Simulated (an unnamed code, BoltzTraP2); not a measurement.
# CsO: band edges, effective masses and transport, part 3 of 3

Aim: where do the bands of CsO have their extrema, how heavy are electrons and holes, and what Seebeck coefficient follows?

unnamed code; DFT LDA, scalar-relativistic, plane waves, PAW.

So far, hole density-of-states mass at 300 K (m_e): step 8 (transport from the interpolated bands) 1.72.

### Step 9. BoltzTraP2

BoltzTraP2 reads the same dense bands, as an independent check.

This step: DFT LDA, scalar-relativistic, plane waves, PAW; rigid bands, constant relaxation time (BoltzTraP2 26.3.1).

The run is started by

```
$ btp2 -vv -n 2 interpolate -m 5 -e -0.1 -E 0.1 boltztrap.boltztrap
$ btp2 -vv -n 2 integrate interpolation.bt2 250:800:250
```

Numbers of over 12 decimals in the logs are rounded to 6 here.

The program printed:

```text
[... loader messages cut ...]
INFO    │ successfully loaded a VASP calculation
INFO    │ Fermi energy: 0.267733
INFO    │ Number of independent second-order linear response tensors: 3
INFO    │ Nvalence (before BANDANA) = 30.0
INFO    │ BANDANA output
INFO    │ 13 0.209153 0.220307 True
INFO    │ 14 0.213130 0.240275 True
INFO    │ 15 0.295192 0.352574 True
INFO    │ 16 0.317619 0.385327 True
INFO    │ 17 0.339419 0.418371 True
INFO    │ Nvalence (after BANDANA chops off low and high lying bands) = 4.0
INFO    │ there are 280 irreducible k points in the input
INFO    │ 1400 irreducible k points have been requested
INFO    │ 8 unique rotations
INFO    │ 11200 total k points in the sphere
INFO    │ 1562 irreducible k points have been generated
INFO    │ the interpolation took 0.149 s
INFO    │ about to save the results to <dir>
INFO    │ saving the results took 0.0421 s
INFO    │ successfully loaded a BT2 calculation
INFO    │ Fermi energy: 0.267733
INFO    │ sucessfully loaded interpolation.bt2
INFO    │ rebuilding the bands took 0.208 s
INFO    │ computing the DOS took 0.0833 s
INFO    │ smoothing the DOS took 0.000525 s
INFO    │ Temperatures: [250. 500. 750.]
INFO    │ Fermi level from DFT: 0.267733
INFO    │ Refined Fermi level: 0.267690
INFO    │ Intrinsic chemical potential for each T: [0.26768975 0.26768975 0.26768975]
INFO    │ Chemical potentials: [0.23110737 0.23150285 0.23189834 0.23229382 0.23268931 0.23308479
INFO    │  ...
INFO    │ computing the FD moments took 0.0957 s
INFO    │ trace output file: interpolation.trace
INFO    │ conductivity/seebeck output file: interpolation.condtens
INFO    │ Hall coefficient output file: interpolation.halltens
INFO    │ JSON output file: interpolation.btj
```

Wall time 3.3 s (2 threads of Intel Xeon Platinum 8488C (Sapphire Rapids), shared host); peak memory 0.64 GiB.

Resolved: 1.6 or more steps of the interpolation mesh to the thermal or Fermi wavevector, and some 400 points in the thermal shell; interpolated between the rows of .condtens and .halltens to the stated doping. Transport, by row:

```csv
T (K),"doping (cm^-3, + holes)",mu - E_VBM (eV),S x (uV/K),S y (uV/K),S z (uV/K),sigma/tau x (1/(Ω m s)),sigma/tau y (1/(Ω m s)),sigma/tau z (1/(Ω m s)),kappa_e/tau x (W/(m K s)),kappa_e/tau y (W/(m K s)),kappa_e/tau z (W/(m K s)),"R_H xyz, B along z (cm³/C)",resolved by the mesh
250,-1.00e21,1.829,-27,-25.6,-23.6,3.91e19,1.42e19,4.21e19,2.40e14,8.51e13,2.54e14,-0.00513,yes
250,-3.00e20,1.642,-52.9,-49.8,-51.1,1.44e19,4.78e18,1.53e19,7.94e13,2.75e13,8.51e13,-0.0172,no
250,-1.00e20,1.56,-112,-94.4,-109.6,5.02e18,1.94e18,5.46e18,2.55e13,9.69e12,2.76e13,-0.0563,no
250,-3.00e19,1.512,-196.2,-176.1,-194.5,1.53e18,6.67e17,1.68e18,7.37e12,2.93e12,7.94e12,-0.2,no
250,-1.00e19,1.481,-282.8,-263.4,-282.5,5.08e17,2.31e17,5.57e17,2.43e12,9.71e11,2.59e12,-0.614,no
250,-1.00e18,1.428,-477.1,-457.8,-477.6,5.06e16,2.35e16,5.54e16,2.41e11,9.75e10,2.56e11,-6.23,no
250,1.00e18,0.0812,539,537.3,532.8,1.04e16,1.74e16,2.14e16,4.99e10,8.21e10,9.49e10,6.25,yes
250,1.00e19,0.03,342.8,340.7,336,1.04e17,1.74e17,2.14e17,5.01e11,8.28e11,9.56e11,0.625,yes
250,3.00e19,0.0027,252.6,250.2,245,3.12e17,5.21e17,6.36e17,1.52e12,2.52e12,2.91e12,0.208,yes
250,1.00e20,-0.0348,161,159.5,153.1,1.04e18,1.71e18,2.06e18,5.21e12,8.68e12,1.00e13,0.0624,yes
250,3.00e20,-0.0875,93.9,93.3,87.1,3.01e18,4.96e18,5.70e18,1.65e13,2.70e13,3.00e13,0.0207,yes
250,1.00e21,-0.1891,48,47.9,38.9,9.06e18,1.47e19,1.51e19,5.37e13,8.77e13,8.70e13,0.0061,yes
500,-1.00e21,1.819,-51.5,-51.9,-48.3,3.86e19,1.38e19,4.10e19,4.67e14,1.58e14,4.81e14,-0.00497,yes
500,-3.00e20,1.633,-98.3,-97.4,-98,1.38e19,4.71e18,1.48e19,1.40e14,5.07e13,1.50e14,-0.0173,yes
500,-1.00e20,1.54,-176.5,-164.5,-174.9,4.85e18,1.76e18,5.22e18,4.37e13,1.67e13,4.72e13,-0.055,no
500,-3.00e19,1.471,-273.4,-257.2,-271.6,1.48e18,5.68e17,1.60e18,1.28e13,4.95e12,1.38e13,-0.189,yes
500,-1.00e19,1.419,-366,-348.6,-364.2,4.93e17,1.94e17,5.35e17,4.22e12,1.64e12,4.54e12,-0.574,yes
500,-1.00e18,1.317,-563.3,-545.5,-561.6,4.94e16,1.96e16,5.36e16,4.20e11,1.63e11,4.52e11,-5.77,yes
500,1.00e18,0.2093,634.7,633.6,621.8,9.96e15,1.64e16,1.90e16,9.25e10,1.54e11,1.55e11,6.22,yes
500,1.00e19,0.1091,437,435.9,424,9.95e16,1.64e17,1.89e17,9.29e11,1.55e12,1.56e12,0.622,yes
500,3.00e19,0.0595,343.8,342.8,330.7,2.98e17,4.91e17,5.63e17,2.80e12,4.67e12,4.67e12,0.207,yes
500,1.00e20,0,244.9,244.1,231.5,9.83e17,1.62e18,1.83e18,9.41e12,1.57e13,1.55e13,0.062,yes
500,3.00e20,-0.0674,162.7,162.5,148.5,2.87e18,4.71e18,5.15e18,2.87e13,4.79e13,4.59e13,0.0206,yes
500,1.00e21,-0.1764,92.2,94.1,75.1,8.69e18,1.42e19,1.40e19,9.36e13,1.59e14,1.36e14,0.00601,yes
750,-1.00e21,1.804,-76.4,-75.1,-71.2,3.76e19,1.32e19,3.95e19,6.34e14,2.16e14,6.29e14,-0.0049,yes
750,-3.00e20,1.616,-137.5,-136.8,-136,1.32e19,4.57e18,1.41e19,1.94e14,6.95e13,2.01e14,-0.0173,yes
750,-1.00e20,1.506,-220.5,-213.8,-218.8,4.62e18,1.65e18,4.95e18,6.17e13,2.31e13,6.49e13,-0.054,yes
750,-3.00e19,1.415,-320.3,-310.6,-318.4,1.41e18,5.14e17,1.51e18,1.81e13,6.87e12,1.91e13,-0.184,yes
750,-1.00e19,1.34,-413.8,-403.2,-411.9,4.71e17,1.74e17,5.07e17,6.00e12,2.28e12,6.33e12,-0.554,yes
750,-1.00e18,1.189,-611.6,-600.6,-609.8,4.72e16,1.75e16,5.08e16,5.97e11,2.27e11,6.31e11,-5.56,yes
750,1.00e18,0.3588,693.6,694.4,673.6,9.17e15,1.51e16,1.62e16,1.24e11,2.10e11,1.75e11,6.2,yes
750,1.00e19,0.2092,495.5,496.4,475.5,9.16e16,1.51e17,1.61e17,1.24e12,2.10e12,1.75e12,0.62,yes
750,3.00e19,0.1367,401.7,402.6,381.5,2.74e17,4.52e17,4.81e17,3.73e12,6.30e12,5.23e12,0.207,yes
750,1.00e20,0.0535,300.7,301.8,280.2,9.04e17,1.49e18,1.57e18,1.24e13,2.10e13,1.72e13,0.0618,yes
750,3.00e20,-0.032,213.6,215.2,191.9,2.63e18,4.34e18,4.44e18,3.70e13,6.25e13,5.01e13,0.0205,yes
750,1.00e21,-0.1518,131.7,135,106.5,7.95e18,1.32e19,1.22e19,1.17e14,1.96e14,1.45e14,0.00597,yes
```

### Step 10. Outcome

```yaml
gap: 1.492 eV, indirect
valence_band_maximum: Γ
conduction_band_minimum: Γ–Y0 at 0.22
electron_masses_m: 0.47, 0.543, 0.959
electron_valleys: 2
hole_masses_m: 1.16, 1.52, 2.64
seebeck_coefficient_at_300_k_n_type_1e19_cm_minus3_x_y_z: -305, -283, -302 µV/K
seebeck_coefficient_at_300_k_p_type_1e19_cm_minus3_x_y_z: 367, 366, 360 µV/K
```

**Reading.** CsO has an indirect gap of 1.49 eV at this level, from Γ to Γ–Y0 at 0.22, with conductivity masses of 0.60 mₑ (from the curvature) for electrons and 1.6 mₑ for holes. The conduction valley is anisotropic: its heaviest mass is 2.0 times its lightest. At 1e20 cm⁻³ and 300 K the power factor over τ is larger for electrons, by a factor of 1.3; equal relaxation times are assumed, which favours heavy bands. Between 1e17 and 1e18 cm⁻³ the Seebeck coefficient of holes falls by 198 µV/K, the (k/e) ln 10 = 198 µV/K a decade of a non-degenerate gas. Semilocal functionals usually give gaps that are too small, and light masses that are too light along with them. Spin–orbit coupling is left out, which can shift and split bands of the heavier elements. The cell is held at the given size, where this functional leaves a pressure of -2.4 GPa; gaps, masses and elastic constants belong to that cell. Heavy hole masses rest on level differences of a few meV, which the changing plane-wave count disturbs at this cutoff; they can be off by a quarter.

[Launcher and loader lines and one remark on files are left out of these logs.]

[Logs are printed without paths, hosts, clocks, repeated set-up lines and the standing remarks that a program may print on its own settings, such as how far it seeks lower states.]

[Hosts, paths, dates, database ids (printed as entryN), source tags and the programs' standing remarks are cut or masked in the printed files.]
